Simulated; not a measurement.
Records of electronic-structure calculations.

## A frame of liquid (Cs,Li)Cl from 900 K (108 atoms): geometry optimisation

The cell holds 108 atoms: 37 Cs, 17 Li and 54 Cl. Its edges and angles: a = 16.229 Å, b = 16.229 Å, c = 16.229 Å, α = 90.0°, β = 90.0°, γ = 90.0°. 108 atoms (37 Cs, 17 Li, 54 Cl) placed at random at 2.56 g/cm^3, melted at 1600 K for 10 ps at fixed volume with the Lennard-Jones and Coulomb ion parameters for SPC/E (Joung and Cheatham, J. Phys. Chem. B 112, 9020 (2008)), full charges. Snapshot at the end of a hold of 15 ps at 900 K and zero pressure.; then relaxed.

| Property | Result |
| --- | --- |
| method | Kohn-Sham DFT, PBE, PAW (set soft_2), plane waves |
| program | unnamed code |
| settings of one run | cutoff 420 eV, 1×1×1 k-mesh, Gaussian occupations, smearing width 0.025 eV |
| cost | 3 runs, 28 min in all on 4 threads of Arm Neoverse V2, shared host (the runs of this entry) |
| notes | One k-point samples the zone, so gaps and level spacings can miss the band edges. The program’s warnings: xc potential rough in thin density. The highest filled and lowest empty levels differ by 4.32 eV (at Γ alone); a semilocal functional tends to put such gaps too low. In a disordered cell it changes from sample to sample and from frame to frame. Spin–orbit coupling is left out, which matters for the levels of the heavy elements. |
| energy change in the relaxation | -118.2 meV/atom |
| r.m.s. displacement | 0.973 Å |
| largest displacement | 2.552 Å |
| free energy per atom | -2516.6176 eV/atom |
| pressure | 0.03153 GPa |
| r.m.s. force component | 0.00355 eV/Å |
| spacing of highest filled and lowest empty level | 4.325 eV |
| wall time of the 3 DFT runs | 28 min |

Relaxation lowers the energy by 118 meV/atom and moves atoms by 0.97 Å r.m.s.; the r.m.s. force component goes from 0.43 to 0.0036 eV/Å, the pressure goes from 1.4 to 0.032 GPa, and the gap from 3.82 to 4.32 eV. By the final cutoffs 23 of 255 bonded pairs parted and 48 joined. First to last step the energy falls by 12.769 eV; the largest move, 2.55 Å, is that of Cs9.

[Hosts, paths, dates, database ids (printed as entryN), source tags and the programs' standing remarks are cut or masked in the printed files.]
